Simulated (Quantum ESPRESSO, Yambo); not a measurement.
An input for Yambo 5.3.0 (ZrS2 (P-3m1)):

```
HF_and_locXC
gw0
dyson
ppa
em1d
rim_cut
RandQpts= 1000000
RandGvec= 1 RL
EXXRLvcs= 58 Ry
VXCRLvcs= 232 Ry
Chimod= "HARTREE"
% BndsRnXp
 1 | 133 |
%
NGsBlkXp= 10 Ry
% LongDrXp
 1 | 1 | 1 |
%
% GbndRnge
 1 | 133 |
%
DysSolver= "n"
ExtendOut
PPAPntXp= 27.21138 eV
% QPkrange
 1 | 1 | 11 | 14 |
 4 | 4 | 11 | 14 |
%
```

```sh
OMP_NUM_THREADS=1 mpirun -n 4 yambo -F gw11.in -J gw11 -C gw11 > gw11.log
```

The stored states that it reads are on a 3×3×2 mesh. Symmetry: P-3m1, No. 164, trigonal system. Conventional cell: a = 3.691 Å, b = 3.691 Å, c = 6.041 Å, α = 90.00°, β = 90.00°, γ = 120.00°. Zr has 6 S at 2.57 Å nearest. Nearest to S lie 3 Zr at 2.57 Å. Farther neighbours and most contacts between anions are not listed.

**Question.** Estimate wall time and host memory on 4 MPI ranks of Arm Neoverse V1, shared host.

It took 27 s; on shared hardware allow 13 s to 53 s. Peak host memory was 1.4 GiB.

The screening grows as filled bands × empty bands × pairs of k points, times the square of the screening basis for the matrix.

[Paths, hosts, dates, memory and timing lines, banners, echoed tables and standing remarks are left out of the program output.]

[Logs are printed without paths, hosts, clocks, repeated set-up lines and the standing remarks that a program may print on its own settings, such as how far it seeks lower states.]

[Runs of the session that timed out or met a known fault of the program may be left out.]

[Hosts, paths, dates, database ids (printed as entryN), source tags and the programs' standing remarks are cut or masked in the printed files.]

[This study's Quantum ESPRESSO runs used version 7.5.]
